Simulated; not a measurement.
# Electron–phonon renormalisation of the gap of BaC2, part 2 of 4

Aim: by how much do lattice vibrations shift the gap of BaC2 at 0 K and on heating? The cell was relaxed beforehand at this level; its volume lies 7.0 % under that of the starting entry.

DFT PBEsol, scalar-relativistic, plane waves, PAW; PAW set soft_1.

So far, gap on the ground-state mesh (eV): step 2 (tighter thresholds) 1.22; step 3 (effective masses) 1.22.

### Step 4. Linear response at Γ

The response to fields and displacements at Γ gives ε∞, the Born charges and the optical modes.

Contents of input.yaml:

```yaml
crystal:
  lattice:
    - [2.5418950704, 1.4675638032, 2.4537064893]
    - [-2.5418950704, 1.4675638032, 2.4537064893]
    - [0.0, -2.9351276063, 2.4537064893]
  atoms:
    - { symbol: Ba, position: [1.0, 0.0, 0.0] }
    - { symbol: C, position: [0.5859178285, 0.5859178285, 0.5859178285] }
    - { symbol: C, position: [0.4140821715, 0.4140821715, 0.4140821715] }
kpoints:
  mp_grid: { grid: [9, 9, 9] }
hamiltonian:
  xc: pbesol
  pseudopotentials: { kind: paw, paw: { folder: soft_1 }, xc_functional: pbe }
scf:
  occupations: { method: fixed }
output:
  eigenvalues: true
phonons:
  method: dfpt
  dielectric: true
  rigid_motions: translations
```

Run with:

```
dft run input.yaml --threads 4 --pin off --max-ram 10240MiB --backend cpu --events-out ev --progress --plain --runs-dir out
```

Numbers of over 12 decimals in the logs are rounded to 6 here.

Output:

```text
[...]
Crystal: 3 atoms, lattice volume = 54.920 Å³
Basis set: ecut = 420 eV, 1083 PW (Γ), exchange–correlation on 54×54×54 points (8 copies of the dense FFT grid, shifted against one another)
Bands: 13, of which v1, the nominal top of the filled ones, is band 9 counted from 1 (8 counted from 0)
Symmetry: 12 space group operations
k-points: 205 of 729 (irreducible under 2 space group operations, time reversal used)
[...]
SCF iter   1: F=—  HF=-6356.134608 eV  |F-HF|=—  |Δ(HF+E_count)|=         —  Δρ=6.63e-2  dr2=1.79e0  ethr=3.10e-3  ⟨swp⟩=4.2  Hψ=14987  notcnv=0  defer=284
[...]
SCF iter   8: F=-6355.594150 eV  HF=-6355.594150 eV  |F-HF|=3.09e-11  |Δ(HF+E_count)|=   1.77e-9  Δρ=3.82e-7  dr2=5.36e-11  ethr=1.00e-12  ⟨swp⟩=10.5  Hψ=22313  notcnv=0
SCF 1 converged in 8 iterations: F = -6355.594150 eV  dr2 = 5.36e-11
[...]
DFPT response loops at Γ: preconditioner auto → none (the input reference at scf.mixing.eps_inf says where Resta's filter doesn't serve); β = 0.50; Broyden in place of MSR1
── the response to a field inside a basis, on 10×10×10 k-points: an SCF that follows is theirs, and a resumed run solves both again ──
Bands: 10, of which v1, the nominal top of the filled ones, is band 9 counted from 1 (8 counted from 0)
k-points: 110 of 1000
[...]
Eigensolver: Dense (110 Hₖ)
SCF iter   1: F=—  HF=-6355.593648 eV  |F-HF|=—  |Δ(HF+E_count)|=         —  Δρ=9.45e-5  dr2=7.78e-7  ethr=1.00e-1
[...]
SCF iter   3: F=-6355.593649 eV  HF=-6355.593649 eV  |F-HF|=5.52e-8  |Δ(HF+E_count)|=   3.51e-7  Δρ=1.24e-5  dr2=7.84e-8  ethr=1.10e-9
SCF 1 converged in 3 iterations: F = -6355.593649 eV  dr2 = 7.84e-8
[...]
SCF converged after 8 iterations
Free energy (F): -6355.594150 eV
[...]
Internal energy: -6355.594150 eV  (E = F + TS)
E sigma→0 (E₀):  -6355.594150 eV
Fermi energy:    7.591649 eV
[...]
--- Band table (eV; the first three rows and the last of 205) ---
  k-point 0: bands = [... 5 lower, 5.1207, 5.4577, 6.7700, 6.7700, 8.8095, 8.8095, 12.8861, 12.8861]
  k-point 1: bands = [... 5 lower, 4.7552, 5.6208, 6.6903, 6.7408, 8.9236, 9.2762, 12.7886, 13.0363]
  k-point 2: bands = [... 5 lower, 4.1655, 5.7196, 6.4942, 6.7648, 9.2533, 10.3908, 12.5109, 13.3872]
  k-point 204: bands = [... 5 lower, 2.6484, 4.4387, 4.5220, 7.5916, 13.5625, 14.0712, 14.7311, 15.1219]
--- Phonons (Γ-DFPT): 4 representative perturbations + reference, on 205 of 729 k-points (Σ response iterations 12) ---
  k mesh reduced under 2 symmetry operations, with k and −k counted as one. Each operation leaves every solved perturbation unchanged. A smaller set is not considered because the run solves the response to a homogeneous field
  ASR residual: 2.357e-4 → 0.000e0 eV/Å²; symmetrization residual: 1.830e-6 eV/Å²
  ASR residual per site (eV/Å²): 1.50e-4 2.36e-4 2.36e-4
  Γ frequencies (cm⁻¹): 0.00 0.00 0.00 164.74 168.83 168.83 299.87 299.87 1822.65
  ε∞ (high-frequency dielectric tensor):
        4.693325    -0.000000    -0.000000
       -0.000000     4.693325     0.000000
       -0.000000     0.000000     5.458004
  ε⁰ (static dielectric tensor: ions relaxed, cell fixed):
       16.697207    -0.000000    -0.000000
       -0.000000    16.697207     0.000000
       -0.000000     0.000000    17.029939
  ε⁰ − ε∞ (ionic part):
       12.003881    -0.000000    -0.000000
       -0.000000    12.003881    -0.000000
       -0.000000    -0.000000    11.571936
  softest optical mode at Γ: 164.74 cm⁻¹; the repairs (sum rule, projections) moved no ω² at Γ by more than (2.39 cm⁻¹)²
  Born effective charges Z* (e; rows j = field, columns β = displacement):
    site 0:
         2.79431   -0.00000   -0.00000
        -0.00000    2.79431   -0.00000
        -0.00000   -0.00000    2.67703
    site 1:
        -1.39715    0.00000    0.00000
         0.00000   -1.39715    0.00000
         0.00000    0.00000   -1.33852
    site 2:
        -1.39715    0.00000    0.00000
         0.00000   -1.39715    0.00000
         0.00000    0.00000   -1.33852
  Z* charge neutrality: 1.629e-3 e pre-enforcement
  solved inside a basis spanned on kpoints, on 10×10×10 k-points, its susceptibility summed on 14×14×14: ε∞ is read to err by 1.5e-2, Z* by 1.1e-2 e (field_mesh: kpoints solves on kpoints); Z* is corrected for what the basis lacks
  optical modes at Γ without the LO–TO term, one row a degenerate level:
      ω (cm⁻¹)  modes    IR ((D/Å)²/amu)
        164.74      1             8.0867
        168.83      2            17.6214
        299.87      2             0.0000
       1822.65      1             0.0000
  optical modes at Γ + LO–TO along q̂ = [1.0000, 0.0000, 0.0000]:
      ω (cm⁻¹)  modes    IR ((D/Å)²/amu)
        164.74      1             8.0867
        168.83      1             8.8107
        299.87      2             0.0000
        318.45      1             8.8107
       1822.65      1             0.0000
  optical modes at Γ + LO–TO along q̂ = [0.0000, 1.0000, 0.0000]:
      ω (cm⁻¹)  modes    IR ((D/Å)²/amu)
        164.74      1             8.0867
        168.83      1             8.8107
        299.87      2             0.0000
        318.45      1             8.8107
       1822.65      1             0.0000
  optical modes at Γ + LO–TO along q̂ = [0.0000, 0.0000, 1.0000]:
      ω (cm⁻¹)  modes    IR ((D/Å)²/amu)
        168.83      2            17.6214
        291.00      1             8.0867
        299.87      2             0.0000
       1822.65      1             0.0000
```

Wall time 47 s (4 threads of Arm Neoverse V1, shared host); peak memory 0.88 GiB.

Numbers from this step:

```yaml
vbm_k: 0.4444, -0.4444, 0.4444
point_group: -3m
```

ε∞:

```
4.69 0.00 0.00
0.00 4.69 0.00
0.00 0.00 5.46
```

ε₀ (ions relaxed, fixed cell):

```
16.70  0.00  0.00
 0.00 16.70  0.00
 0.00  0.00 17.03
```

Born charge (rows field, columns displacement) (e), principal values of the symmetric part by kind of site:

```tsv
atom	atoms with these values	low	middle	high	mean
Ba1	1	2.68	2.79	2.79	2.76
C2	2	-1.40	-1.40	-1.34	-1.38
```

In full for C2:

```
-1.40  0.00  0.00
 0.00 -1.40  0.00
 0.00  0.00 -1.34
```

Transverse modes. Infrared lines, with heights relative to the strongest:

```tsv
position (cm⁻¹)	label	IR intensity ((D/A)^2/amu), degenerate modes summed, relative
165	A2u	46
169	Eu	100
300	Eg	0.0
1823	A1g	0.0
```

No LO-TO term; unit eigenvectors of the mass-weighted matrix. The modes at Γ (shares of kinetic energy by element, %):

```tsv
mode	frequency (cm⁻¹)	symmetry	Ba %	C %
1	0.0	-	85	15
2	0.0	-	85	15
3	0.0	-	85	15
4	164.7	A2u	15	85
5	168.8	Eu	15	85
6	168.8	Eu	15	85
7	299.9	Eg	0	100
8	299.9	Eg	0	100
9	1822.7	A1g	0	100
```

Displacements in mode 4 (164.7 cm⁻¹), the largest set to 1:
```
Ba1  0.00  0.00 -0.17
C2   0.00  0.00  1.00
C3   0.00  0.00  1.00
```

Displacements in mode 8 (299.9 cm⁻¹), the largest set to 1:
```
Ba1  0.00  0.00  0.00
C2   1.00  0.64  0.00
C3  -1.00 -0.64  0.00
```

The ions raise the dielectric constant from 4.95 to 16.8, as means over the axes. At Γ itself the modes leave out the LO-TO term; with it the longitudinal polar modes lie above their transverse partners.

### Step 5. Phonons

input.yaml, the sections that differ from step 4:

```yaml
kpoints:
  mp_grid: { grid: [10, 10, 10] }
phonons:
  method: dfpt
  qmesh: [2, 2, 2]
  temperatures: { t_max: 1000, t_step: 50 }
  qpath:
    path:
      - [[0.0, 0.0, 0.0], [0.5, 0.5, 0.5], [0.59485029, 0.40514971, 0.5]]
      - [[0.5, -0.40514971, 0.40514971], [0.5, 0.0, 0.0], [0.0, 0.0, 0.0], [0.45257485, -0.45257485, 0.0]]
      - [[0.54742515, 0.0, 0.45257485], [0.5, 0.0, 0.5], [0.0, 0.0, 0.0]]
    npoints: 10
# crystal, hamiltonian, scf, output: as in step 4
```

Output:

```text
Warning: phonons: the dynamical matrix that this run interpolates holds no multipole term above the dipole-dipole one, and a site of this crystal is no centre of inversion, so its interpolated transverse optical and acoustic branches and sound speeds can stay off near Gamma, and the density of states and the thermodynamics with them. What a run solves at a wave vector of phonons.qpoints, Gamma apart, where the deck admits one, is free of this, and under fd what a larger phonons.supercell samples
[...]
Crystal: 3 atoms, lattice volume = 54.920 Å³
Basis set: ecut = 420 eV, 1083 PW (Γ), exchange–correlation on 54×54×54 points (8 copies of the dense FFT grid, shifted against one another)
Bands: 13, of which v1, the nominal top of the filled ones, is band 9 counted from 1 (8 counted from 0)
Symmetry: 12 space group operations
k-points: 116 of 1000
[...]
SCF iter   1: F=—  HF=-6356.134570 eV  |F-HF|=—  |Δ(HF+E_count)|=         —  Δρ=6.62e-2  dr2=1.78e0  ethr=3.10e-3  ⟨swp⟩=4.2  Hψ=8469  notcnv=0  defer=162
[...]
SCF iter   9: F=-6355.594131 eV  HF=-6355.594131 eV  |F-HF|=0.00e0  |Δ(HF+E_count)|=  1.82e-11  Δρ=4.46e-8  dr2=1.08e-12  ethr=1.00e-12  ⟨swp⟩=9.5  Hψ=11466  notcnv=0
SCF 1 converged in 9 iterations: F = -6355.594131 eV  dr2 = 1.08e-12
[...]
k-points: 282 of 1000 (irreducible under 2 space group operations, time reversal used)
[...]
SCF iter   4: F=-6355.594131 eV  HF=-6355.594131 eV  |F-HF|=6.00e-11  |Δ(HF+E_count)|=  6.46e-11  Δρ=3.16e-7  dr2=7.47e-11  ethr=1.00e-12  ⟨swp⟩=5.4  Hψ=23330  notcnv=0
SCF 2 converged in 4 iterations: F = -6355.594131 eV  dr2 = 7.47e-11
[...]
Bands: 10, of which v1, the nominal top of the filled ones, is band 9 counted from 1 (8 counted from 0)
k-points: 110 of 1000
[...]
Eigensolver: Dense (110 Hₖ)
SCF iter   1: F=—  HF=-6355.593654 eV  |F-HF|=—  |Δ(HF+E_count)|=         —  Δρ=1.04e-4  dr2=8.71e-7  ethr=1.00e-1
[...]
SCF iter   3: F=-6355.593655 eV  HF=-6355.593655 eV  |F-HF|=6.76e-8  |Δ(HF+E_count)|=   4.10e-7  Δρ=1.26e-5  dr2=9.13e-8  ethr=1.22e-9
SCF 1 converged in 3 iterations: F = -6355.593655 eV  dr2 = 9.13e-8
[...]
DFPT response loops at q = (0, 0, -0.5) (fractional): preconditioner auto → Resta (q_TF=auto, 2.265 Å⁻¹)  ε∞=7.1 (no band partly filled); β = 1.00, the filter's whole step (`scf.mixing.beta` (0.50) is not read by the response loops at its default; to damp them type it under 1.00, their step now; it binds the ground state too); Broyden in place of MSR1
[...]
SCF converged after 9 iterations
Free energy (F): -6355.594131 eV
[...]
Internal energy: -6355.594131 eV  (E = F + TS)
E sigma→0 (E₀):  -6355.594131 eV
Fermi energy:    7.625608 eV
[...]
--- Band table (eV; the first three rows and the last of 116) ---
  k-point 0: bands = [... 5 lower, 5.1207, 5.4577, 6.7700, 6.7700, 8.8095, 8.8095, 12.8861, 12.8861]
  k-point 1: bands = [... 5 lower, 4.8095, 5.6032, 6.7049, 6.7434, 8.9021, 9.1931, 12.8067, 13.0090]
  k-point 2: bands = [... 5 lower, 4.2839, 5.7113, 6.5384, 6.7531, 9.1714, 10.1357, 12.5816, 13.3131]
  k-point 115: bands = [... 5 lower, 2.5389, 4.3527, 4.3527, 7.6256, 14.2269, 14.2269, 15.1710, 15.1710]
--- Phonons (Γ-DFPT): 4 representative perturbations + reference (Σ response iterations 12) ---
  ASR residual: 4.364e-5 → 0.000e0 eV/Å²; symmetrization residual: 6.015e-7 eV/Å²
  ASR residual per site (eV/Å²): 1.02e-5 4.36e-5 4.36e-5
  Γ frequencies (cm⁻¹): 0.00 0.00 0.00 164.75 168.85 168.85 299.85 299.85 1822.65
  Unit cell's response to a homogeneous field: 3 representative field directions (Σ response iterations 15)
  ε∞ (high-frequency dielectric tensor):
        4.693266    -0.000000    -0.000000
       -0.000000     4.693266     0.000000
       -0.000000     0.000000     5.457957
  ε⁰ (static dielectric tensor): not given — the deck does not say what the cell's rigid motions are, and on a molecule in a box or a wire the rigid rotations would enter the sum over the modes at Γ. For a crystal or a slab, whose only rigid motions are the translations, set phonons.rigid_motions: translations.
  Born effective charges Z* (e; rows j = field, columns β = displacement):
    site 0:
         2.79417   -0.00000   -0.00000
        -0.00000    2.79417   -0.00000
        -0.00000   -0.00000    2.67696
    site 1:
        -1.39709    0.00000    0.00000
         0.00000   -1.39709    0.00000
         0.00000    0.00000   -1.33848
    site 2:
        -1.39709    0.00000    0.00000
         0.00000   -1.39709    0.00000
         0.00000    0.00000   -1.33848
  Z* charge neutrality: 1.515e-3 e pre-enforcement
  solved inside a basis spanned on the 10×10×10 k-mesh, on 10×10×10 k-points, its susceptibility summed on 14×14×14: ε∞ is read to err by 1.5e-2, Z* by 1.1e-2 e; Z* is corrected for what the basis lacks
  optical modes at Γ without the LO–TO term, one row a degenerate level:
      ω (cm⁻¹)  modes    IR ((D/Å)²/amu)
        164.75      1             8.0863
        168.85      2            17.6198
        299.85      2             0.0000
       1822.65      1             0.0000
  optical modes at Γ + LO–TO along q̂ = [1.0000, 0.0000, 0.0000]:
      ω (cm⁻¹)  modes    IR ((D/Å)²/amu)
        164.75      1             8.0863
        168.85      1             8.8099
        299.85      2             0.0000
        318.45      1             8.8099
       1822.65      1             0.0000
  optical modes at Γ + LO–TO along q̂ = [0.0000, 1.0000, 0.0000]:
      ω (cm⁻¹)  modes    IR ((D/Å)²/amu)
        164.75      1             8.0863
        168.85      1             8.8099
        299.85      2             0.0000
        318.45      1             8.8099
       1822.65      1             0.0000
  optical modes at Γ + LO–TO along q̂ = [0.0000, 0.0000, 1.0000]:
      ω (cm⁻¹)  modes    IR ((D/Å)²/amu)
        168.85      2            17.6198
        291.00      1             8.0863
        299.85      2             0.0000
       1822.65      1             0.0000
--- Phonons (arbitrary-q DFPT): 4 irreducible q on the 2×2×2 mesh ---
  q = [0.0000, 0.0000, 0.0000] (star 1, of the zone-centre solve; hermiticity 1.63e-8, symmetrization 4.50e-12): -0.00 -0.00 0.00 164.75 168.85 168.85 299.85 299.85 1822.65
  q = [0.0000, 0.0000, -0.5000] (star 3, 6 solved perturbations on 282 of 1000 k-point pairs; hermiticity 2.13e-8, symmetrization 1.90e-15): 48.63 54.09 126.96 188.94 196.48 262.01 278.12 308.01 1825.80
  q = [0.0000, -0.5000, -0.5000] (star 3, 4 solved perturbations in 1572 linear systems a pass and spin channel, the states on 504 of 1000 k-point pairs; hermiticity 1.95e-8, symmetrization 3.70e-11): 45.91 94.79 102.10 158.32 216.62 232.66 252.38 296.72 1828.10
[...]
sum rule: each row above includes the acoustic sum rule's correction from the zone centre's row sums; it moved no ω² by more than (0.99 cm⁻¹)²
  mesh force constants: q→R imaginary residual 4.95e-19; ASR residual 4.364e-5 → 0.000e0 eV/Å²; symmetrization residual 9.948e-14 eV/Å²
  interpolated dispersion: 74 rows × 9 modes
  density of states and harmonic sums: on the 16×16×16 q-mesh, interpolated from the force constants of a 2×2×2 supercell (with the dipole–dipole term)
  largest difference from the sums on the solved wave vectors: F 6.78e-2 eV, S 1.00e-4 and C_V 3.21e-5 eV/K
  zero-point energy: 0.202214 eV/cell   skipped modes (ω ≤ 0): 3   left out of the sums: 8.14e-5 of the cell's modes: C_V's classical limit lies that fraction below 3 k_B per atom; for a crystal, a wire or a layer, F and S can be off by more, and a phonons.interpolated_qmesh denser along its periods is the remedy for the sampling
```

Wall time 2.2 min (4 threads); peak memory 1.3 GiB; 8.4 min of CPU time.

This step gave:

- free energy: -6355.5941 eV
- VBM k: -0.5, -0.5, -0.5
- ε static absent: rigid_motions_undeclared
- lowest on path: 0 cm⁻¹
- zero point energy: 0.2022 eV/cell
- unstable on mesh: no
- share imaginary: 0
- highest frequency: 1831 cm⁻¹
- mean frequency: 362.4 cm⁻¹
- phonon gap: 318.7, 1823 cm⁻¹, widest gap in the spectrum
- Debye temperature moment2: 1184 K, from the second moment of the spectrum
- log mean frequency: 201.3 cm⁻¹
- gap on the ground-state mesh: 1.184 eV

LO-TO term included. Phonon branches along the path, in cm⁻¹:

```tsv
point	branch 1	branch 2	branch 3	branch 4	branch 5	branch 6	branch 7	branch 8	branch 9
Γ	0	0	0	169	169	291	300	300	1823
halfway	59	59	107	177	177	240	292	292	1828
T	90	90	108	198	198	231	269	269	1831
halfway	90	90	108	200	202	229	268	268	1831
H2	89	89	106	204	209	223	266	266	1830
jump to H0	89	89	106	204	209	223	266	266	1830
halfway	72	73	110	188	203	241	267	293	1827
L	49	54	127	189	196	262	278	308	1826
halfway	38	43	90	178	179	282	289	310	1824
Γ	0	0	0	166	169	300	300	311	1823
halfway	40	73	97	179	208	266	276	310	1825
S0	46	96	101	160	217	234	255	296	1828
jump to S2	46	96	101	160	217	234	255	296	1828
halfway	46	95	102	159	217	233	253	296	1828
F	46	95	102	158	217	233	252	297	1828
halfway	48	61	98	173	194	258	284	297	1826
Γ	0	0	0	167	169	300	300	302	1823
```

The phonon branches as a text plot (rows in cm⁻¹; labels by their first letter):

```
   1793 |********************************************************
   1717 |
   1640 |
   1564 |
   1488 |
   1411 |
   1335 |
   1259 |
   1183 |
   1106 |
   1030 |
    954 |
    877 |
    801 |
    725 |
    648 |
    572 |
    496 |
    420 |
    343 |                       ****************
    267 |********************************************************
    191 |********************************************************
    114 |   **************************        ***************
     38 |********           *************************************
         Γ           TH|H        L       Γ         S|SF         Γ
```

The phonon density of states has structure finer than the step of the table below, so its rows give means over 100 cm⁻¹, whole bins alone (the curve runs from 10 to 1830 cm⁻¹). Peaks (cm⁻¹: height): 50.0: 0.0379, 190.0: 0.0407, 270.0: 0.0523.

Tetrahedra on 16 16 16, mean over bins of 20 cm⁻¹. The phonon density of states by wavenumber; means over each step:

```tsv
wavenumber (cm⁻¹)	phonon density of states (1/cm⁻¹/cell)
100	0.0251
200	0.0261
300	0.0239
400	0
```

(Continued in part 3 of 4.)

[Launcher and loader lines and one remark on files are left out of these logs.]

[Logs are printed without paths, hosts, clocks, repeated set-up lines and the standing remarks that a program may print on its own settings, such as how far it seeks lower states.]

[Hosts, paths, dates, database ids (printed as entryN), source tags and the programs' standing remarks are cut or masked in the printed files.]
